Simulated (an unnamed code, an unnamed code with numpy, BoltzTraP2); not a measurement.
# ZnS (Wurtzite-2H): band edges, effective masses and transport, part 2 of 2

Aim: where do the bands of ZnS (Wurtzite-2H) have their extrema, how heavy are electrons and holes, and what Seebeck coefficient follows?

unnamed code; DFT LDA, scalar-relativistic, plane waves, PAW.

So far, gap on the ground-state mesh (eV): step 2 (a first look on a coarse mesh) 1.99; step 3 (relaxing cell and atoms, k-mesh 9×9×6, smearing width 0.02 eV) 2.19; step 8 (k-mesh 9×9×6, smearing width 0.01 eV, other band count) 2.19.

The database entry behind the starting cell differs from later determinations by our own check (about 0.4 % short), so it need not match the best structure at ambient conditions.

## 9. Boltzmann transport at constant relaxation time

Boltzmann transport with one relaxation time: doping only moves the chemical potential, and τ drops out of the Seebeck and Hall coefficients.

This step: DFT LDA, scalar-relativistic, plane waves, PAW (unnamed code with numpy post-processing).

This step gave:

```yaml
hole_density_of_states_mass_at_300_k: 1.63 m_e, all valleys
electron_density_of_states_mass_at_300_k: 0.177 m_e, all valleys; rough where light
gap_used: 2.192 eV
```

Rigid bands, constant relaxation time; rows that the mesh does not resolve are left out; y agrees with x. Transport, by row, the first 40 of 46 rows:

```csv
T (K),"doping (cm^-3, + holes)",mu - E_VBM (eV),S x (uV/K),S z (uV/K),sigma/tau x (1/(Ω m s)),sigma/tau z (1/(Ω m s)),kappa_e/tau x (W/(m K s)),kappa_e/tau z (W/(m K s)),S² sigma/tau x (W/(m K² s)),S² sigma/tau z (W/(m K² s)),"R_H, B along z (cm³/C)",Lorenz number (1e-8 V²/K²),conductivity mass (m_e),minority/majority carriers,mean S with tau ~ 1/DOS (uV/K)
300,-1.00e21,3.167,-38.1,-45,6.62e19,8.77e19,4.99e14,6.30e14,9.59e10,1.78e11,-0.00617,2.47,0.384,3.30e-55,7.1
300,-3.00e20,2.871,-15.7,-15.1,2.47e19,2.97e19,1.81e14,2.17e14,6.06e9,6.78e9,-0.0208,2.44,0.321,1.00e-49,0
300,-1.00e20,2.57,-27.2,-26.9,1.08e19,1.30e19,7.79e13,9.29e13,7.99e9,9.43e9,-0.0626,2.4,0.245,3.60e-44,-9.8
300,-3.00e19,2.374,-55.9,-57.2,3.87e18,4.56e18,2.66e13,3.13e13,1.21e10,1.50e10,-0.208,2.29,0.206,2.30e-40,-30.4
300,-3.00e18,2.218,-187.1,-186.7,4.31e17,5.05e17,2.52e12,2.97e12,1.51e10,1.76e10,-2.08,1.95,0.186,9.70e-37,-144.1
300,-1.00e18,2.18,-273.8,-273.2,1.45e17,1.70e17,8.19e11,9.63e11,1.09e10,1.27e10,-6.26,1.88,0.184,1.20e-35,-226
300,-1.00e17,2.117,-468.2,-467.8,1.46e16,1.71e16,8.08e10,9.47e10,3.19e9,3.74e9,-62.6,1.85,0.183,1.50e-33,-418.6
300,1.00e17,0.1618,751.4,762.1,3.06e15,1.88e15,1.67e10,1.23e10,1.73e9,1.09e9,107,1.9,1.06,1.50e-33,704.2
300,1.00e18,0.1021,553.1,563.9,3.06e16,1.88e16,1.68e11,1.23e11,9.37e9,5.99e9,10.7,1.91,1.06,1.50e-35,506
300,3.00e18,0.0734,458.7,469.7,9.19e16,5.65e16,5.04e11,3.69e11,1.93e10,1.25e10,3.56,1.91,1.06,1.60e-36,411.7
300,1.00e19,0.041,355.9,367.5,3.06e17,1.88e17,1.69e12,1.24e12,3.88e10,2.54e10,1.06,1.92,1.06,1.40e-37,309.5
300,3.00e19,0.0092,263.9,277.2,9.15e17,5.65e17,5.16e12,3.77e12,6.37e10,4.34e10,0.345,1.96,1.06,1.30e-38,218.9
300,1.00e20,-0.0335,169.9,187.1,3.00e18,1.90e18,1.80e13,1.32e13,8.66e10,6.66e10,0.0967,2.08,1.07,7.70e-40,128.4
300,3.00e20,-0.0915,102.3,122.3,8.52e18,6.03e18,5.71e13,4.31e13,8.92e10,9.02e10,0.0282,2.27,1.1,2.70e-41,66.1
300,1.00e21,-0.2006,59.1,67.6,2.66e19,2.35e19,1.88e14,1.64e14,9.28e10,1.07e11,0.00799,2.35,1.1,1.20e-43,37.9
600,-1.00e21,3.148,-71.4,-74,6.56e19,8.40e19,1.09e15,1.24e15,3.35e11,4.59e11,-0.00614,2.65,0.393,5.60e-28,38.1
600,-3.00e20,2.861,-36.6,-35.7,2.46e19,2.95e19,3.90e14,4.71e14,3.28e10,3.77e10,-0.021,2.65,0.323,4.80e-25,3.8
600,-1.00e20,2.561,-54.4,-55.3,1.06e19,1.27e19,1.47e14,1.76e14,3.14e10,3.89e10,-0.0629,2.3,0.249,4.80e-22,-21.2
600,-3.00e19,2.361,-106,-107.1,3.74e18,4.42e18,4.70e13,5.58e13,4.20e10,5.07e10,-0.209,2.1,0.213,7.70e-20,-65.7
600,-1.00e19,2.252,-177.4,-178.3,1.33e18,1.56e18,1.54e13,1.83e13,4.18e10,4.96e10,-0.627,1.94,0.201,1.90e-18,-133.2
600,-3.00e18,2.169,-271.4,-272,4.08e17,4.79e17,4.53e12,5.37e12,3.00e10,3.54e10,-2.09,1.86,0.196,3.10e-17,-223.2
600,-1.00e18,2.106,-363.1,-363.5,1.37e17,1.61e17,1.50e12,1.78e12,1.80e10,2.13e10,-6.27,1.83,0.194,3.20e-16,-313.3
600,-1.00e17,1.984,-560.1,-560.5,1.37e16,1.61e16,1.49e11,1.77e11,4.31e9,5.07e9,-62.7,1.82,0.194,3.40e-14,-509.6
600,1.00e17,0.3801,850.3,875,2.87e15,2.06e15,3.39e10,2.75e10,2.07e9,1.58e9,91.6,2.04,1.08,3.40e-14,796.4
600,1.00e18,0.2609,651.9,676.7,2.87e16,2.06e16,3.39e11,2.75e11,1.22e10,9.43e9,9.16,2.04,1.08,3.40e-16,598
600,3.00e18,0.2039,557.4,582.2,8.60e16,6.18e16,1.02e12,8.26e11,2.67e10,2.10e10,3.05,2.04,1.08,3.70e-17,503.5
600,1.00e19,0.1409,454.1,478.9,2.86e17,2.06e17,3.40e12,2.76e12,5.91e10,4.73e10,0.912,2.04,1.09,3.30e-18,400.4
600,3.00e19,0.0819,360.8,385.6,8.57e17,6.21e17,1.02e13,8.30e12,1.12e11,9.24e10,0.302,2.05,1.09,3.50e-19,307.6
600,1.00e20,0.012,261.9,286.3,2.83e18,2.10e18,3.45e13,2.80e13,1.94e11,1.72e11,0.0882,2.08,1.09,2.70e-20,210.1
600,3.00e20,-0.0651,180,202.1,8.28e18,6.54e18,1.05e14,8.63e13,2.68e11,2.67e11,0.028,2.14,1.1,2.10e-21,132.4
600,1.00e21,-0.1881,108.2,120.8,2.66e19,2.39e19,3.50e14,3.12e14,3.11e11,3.49e11,0.00808,2.19,1.1,5.70e-23,73.6
900,-3.00e20,2.835,-66.7,-66.5,2.43e19,2.92e19,6.70e14,8.00e14,1.08e11,1.29e11,-0.0211,3.05,0.326,1.30e-16,5
900,-1.00e20,2.546,-82.7,-83.6,1.03e19,1.24e19,2.15e14,2.57e14,7.06e10,8.65e10,-0.0634,2.32,0.256,1.70e-14,-34.9
900,-3.00e19,2.336,-147,-148.4,3.57e18,4.24e18,6.49e13,7.74e13,7.72e10,9.33e10,-0.211,2.02,0.223,8.40e-13,-97
900,-1.00e19,2.209,-226.9,-228.1,1.26e18,1.48e18,2.14e13,2.55e13,6.46e10,7.71e10,-0.632,1.9,0.212,1.30e-11,-174.9
900,-3.00e18,2.1,-324.8,-326,3.84e17,4.53e17,6.35e12,7.57e12,4.05e10,4.81e10,-2.11,1.84,0.208,1.80e-10,-271.4
900,-1.00e18,2.01,-417.7,-418.9,1.29e17,1.52e17,2.11e12,2.52e12,2.25e10,2.66e10,-6.32,1.83,0.207,1.70e-9,-363.8
900,-1.00e17,1.829,-615.4,-616.5,1.29e16,1.52e16,2.11e11,2.51e11,4.89e9,5.78e9,-63.2,1.82,0.206,1.70e-7,-561.2
900,1.00e17,0.6217,912,934.9,2.76e15,2.22e15,4.91e10,4.13e10,2.29e9,1.94e9,86.1,2,1.09,1.70e-7,855.6
900,1.00e18,0.4431,713.6,736.5,2.76e16,2.22e16,4.90e11,4.13e11,1.40e10,1.20e10,8.61,2,1.09,1.70e-9,657.3
```

Mean of the diagonal. Table of Seebeck coefficient by p-type doping:

```csv
p-type doping (cm^-3),300 K (μV/K),600 K (μV/K),900 K (μV/K)
1.0e17,755,858,920
1.0e18,557,660,721
3.0e18,462,566,627
1.0e19,360,462,523
3.0e19,268,369,429
1.0e20,176,270,328
3.0e20,109,187,239
1.0e21,61.9,112,152
```

Table of density of states by energy, zero at the valence-band maximum; read off at these points:

```csv
energy (eV),density of states (states/eV/cell)
-1.46,4.77
-1.40,4.15
-1.20,3.17
-1.00,2.69
-0.80,1.80
-0.60,1.34
-0.40,0.999
-0.20,0.624
0.00,0.037
0.20,0
0.40,0
0.60,0
0.80,0
1.00,0
1.20,0
1.40,0
1.60,0
1.80,0
2.00,0
2.20,0.003
2.40,0.0170
2.60,0.044
2.80,0.0540
3.00,0.096
3.20,0.529
3.40,1.13
3.60,2.01
```

Settings: bands on 18×18×10 points, 1431 star functions (5 a point), sums on 108×108×55; no shift of the gap.

The thermal density-of-states mass of electrons, 0.18 mₑ, agrees with 0.17 mₑ from the curvature and the valley count.

## 10. The same bands in BoltzTraP2

A public code on the same bands checks the own sums.

This step: DFT LDA, scalar-relativistic, plane waves, PAW; rigid bands, constant relaxation time (BoltzTraP2 26.3.1).

Started as:

```bash
$ btp2 -vv -n 2 interpolate -m 3 -e -0.11 -E 0.11 boltztrap.boltztrap
$ btp2 -vv -n 2 integrate interpolation.bt2 200:900:200
```

Run time: 5.7 s. Hardware: 2 threads of Intel Xeon at 2.60GHz (Ice Lake), shared host; peak memory 0.69 GiB.

Resolved: 1.6 or more steps of the interpolation mesh to the thermal or Fermi wavevector, and some 400 points in the thermal shell; interpolated between the rows of .condtens and .halltens to the stated doping; y agrees with x. Transport, by row, the first 40 of 48 rows:

```csv
T (K),"doping (cm^-3, + holes)",mu - E_VBM (eV),S x (uV/K),S z (uV/K),sigma/tau x (1/(Ω m s)),sigma/tau z (1/(Ω m s)),kappa_e/tau x (W/(m K s)),kappa_e/tau z (W/(m K s)),"R_H xyz, B along z (cm³/C)",resolved by the mesh
200,-1.00e21,3.171,-14.2,-39.4,6.39e19,9.72e19,3.20e14,3.89e14,-0.00649,no
200,-3.00e20,2.871,-14,8.3,2.80e19,3.17e19,1.14e14,1.38e14,-0.0182,no
200,-1.00e20,2.564,36.4,31.3,8.84e18,9.52e18,5.09e13,5.67e13,-0.079,no
200,-3.00e19,2.378,-11.1,-84.3,4.42e18,4.30e18,1.61e13,1.86e13,-0.184,no
200,-1.00e19,2.284,-106,-56.3,1.31e18,2.23e18,5.51e12,4.14e12,-0.668,no
200,-1.00e18,2.197,-222.2,-299.8,1.68e17,1.24e17,3.44e11,3.35e11,-5.47,no
200,1.00e18,0.0582,522.9,503.1,2.85e16,1.82e16,8.94e10,7.40e10,11.1,no
200,1.00e19,0.0164,322.7,307.9,2.95e17,1.83e17,9.24e11,7.52e11,1.09,no
200,3.00e19,-0.0069,224.6,220,9.36e17,5.50e17,2.97e12,2.32e12,0.358,no
200,1.00e20,-0.0418,119.1,136.1,3.17e18,1.84e18,1.26e13,8.37e12,0.104,no
200,3.00e20,-0.0961,70.6,88.3,8.63e18,5.87e18,3.93e13,2.91e13,0.0286,no
200,1.00e21,-0.2023,37.8,44.2,2.64e19,2.24e19,1.30e14,1.14e14,0.00806,no
400,-1.00e21,3.162,-47.1,-57.8,6.46e19,8.80e19,7.04e14,8.11e14,-0.00634,no
400,-3.00e20,2.869,-18,-15.7,2.56e19,3.01e19,2.31e14,2.86e14,-0.02,no
400,-1.00e20,2.566,-20.9,-38,1.00e19,1.14e19,1.13e14,1.37e14,-0.0679,no
400,-3.00e19,2.372,-65.4,-96.4,3.88e18,4.47e18,3.50e13,3.69e13,-0.206,no
400,-1.00e19,2.272,-140.6,-119.7,1.35e18,1.63e18,1.09e13,1.36e13,-0.634,no
400,-1.00e18,2.158,-304.3,-326.6,1.43e17,1.57e17,1.11e12,9.31e11,-6.22,no
400,1.00e18,0.1522,594.5,612,2.97e16,1.92e16,2.16e11,1.72e11,9.88,yes
400,1.00e19,0.0715,396.5,414.9,2.97e17,1.93e17,2.19e12,1.73e12,0.984,yes
400,3.00e19,0.0307,302.8,323,8.92e17,5.81e17,6.73e12,5.24e12,0.325,yes
400,1.00e20,-0.0207,204.9,228.3,2.94e18,1.97e18,2.36e13,1.80e13,0.0939,yes
400,3.00e20,-0.0844,131.5,153.2,8.44e18,6.29e18,7.39e13,5.64e13,0.0284,no
400,1.00e21,-0.1972,75.3,82.8,2.66e19,2.31e19,2.45e14,2.19e14,0.00799,yes
600,-1.00e21,3.148,-71.2,-75.1,6.52e19,8.43e19,1.11e15,1.24e15,-0.00618,no
600,-3.00e20,2.861,-36.3,-36,2.48e19,2.96e19,3.82e14,4.67e14,-0.0208,no
600,-1.00e20,2.561,-51.1,-58.9,1.04e19,1.22e19,1.53e14,1.84e14,-0.0641,no
600,-3.00e19,2.361,-104.8,-113.8,3.75e18,4.43e18,4.80e13,5.29e13,-0.209,no
600,-1.00e19,2.252,-178.9,-176.7,1.32e18,1.54e18,1.53e13,1.90e13,-0.627,no
600,-1.00e18,2.106,-361.7,-367.9,1.37e17,1.56e17,1.54e12,1.65e12,-6.28,no
600,1.00e18,0.2614,651.8,676,2.87e16,2.06e16,3.35e11,2.71e11,9.16,yes
600,1.00e19,0.1413,454,478.3,2.86e17,2.06e17,3.37e12,2.73e12,0.913,yes
600,3.00e19,0.0823,360.5,384.9,8.57e17,6.22e17,1.02e13,8.22e12,0.302,yes
600,1.00e20,0.0124,261.2,285.4,2.83e18,2.10e18,3.44e13,2.78e13,0.0887,yes
600,3.00e20,-0.0648,179.4,200.4,8.29e18,6.56e18,1.05e14,8.62e13,0.0281,yes
600,1.00e21,-0.1879,107.7,120.4,2.65e19,2.35e19,3.51e14,3.19e14,0.00809,yes
800,-1.00e21,3.129,-92.4,-89.4,6.50e19,8.12e19,1.55e15,1.65e15,-0.00611,yes
800,-3.00e20,2.846,-56.3,-55.9,2.44e19,2.93e19,5.68e14,6.88e14,-0.0211,no
800,-1.00e20,2.552,-71.9,-75.7,1.04e19,1.23e19,1.93e14,2.32e14,-0.0635,no
800,-3.00e19,2.346,-134.1,-137.5,3.64e18,4.31e18,5.91e13,6.82e13,-0.209,no
```

Where its mesh resolves the carriers it lies within 1 µV/K of the own sums, in the mean over directions.

## 11. Results

```yaml
gap: 2.192 eV, direct
valence_band_maximum: Γ
conduction_band_minimum: Γ
electron_masses_m: 0.155, 0.18, 0.18
hole_masses_along_100_from_the_top_branch_down_m: 1.5, 0.169, 1.3
hole_masses_along_001_from_the_top_branch_down_m: 1.47, 1.47, 0.14
seebeck_coefficient_at_300_k_p_type_1e19_cm_minus3_x_y_z: 356, 356, 368 µV/K
```

In words: ZnS (Wurtzite-2H) has a direct gap of 2.19 eV at this level, from Γ to Γ, with conductivity masses of 0.17 mₑ (from the curvature) for electrons and 1.1 mₑ (thermal average) for holes. The valence top is 2-fold degenerate, so holes have several branches whose masses depend on direction. At 1e20 cm⁻³ and 300 K the power factor over τ is larger for holes, by a factor of 9.4; equal relaxation times are assumed, which favours heavy bands. BoltzTraP2 and the finer own interpolation differ by 0 µV/K in the median over 6 shared points, 1 at most. Between 1e17 and 1e18 cm⁻³ the Seebeck coefficient of holes falls by 198 µV/K, the (k/e) ln 10 = 198 µV/K a decade of a non-degenerate gas. The Lorenz number goes from 1.90 there (1.86 for one parabolic band at constant τ) to 2.35 at 1e21 cm⁻³, near the degenerate limit of 2.44, in 1e-8 V²/K². Semilocal functionals usually give gaps that are too small, and light masses that are too light along with them.

[Launcher and loader lines and one remark on files are left out of these logs.]

[Logs are printed without paths, hosts, clocks, repeated set-up lines and the standing remarks that a program may print on its own settings, such as how far it seeks lower states.]

[Hosts, paths, dates, database ids (printed as entryN), source tags and the programs' standing remarks are cut or masked in the printed files.]
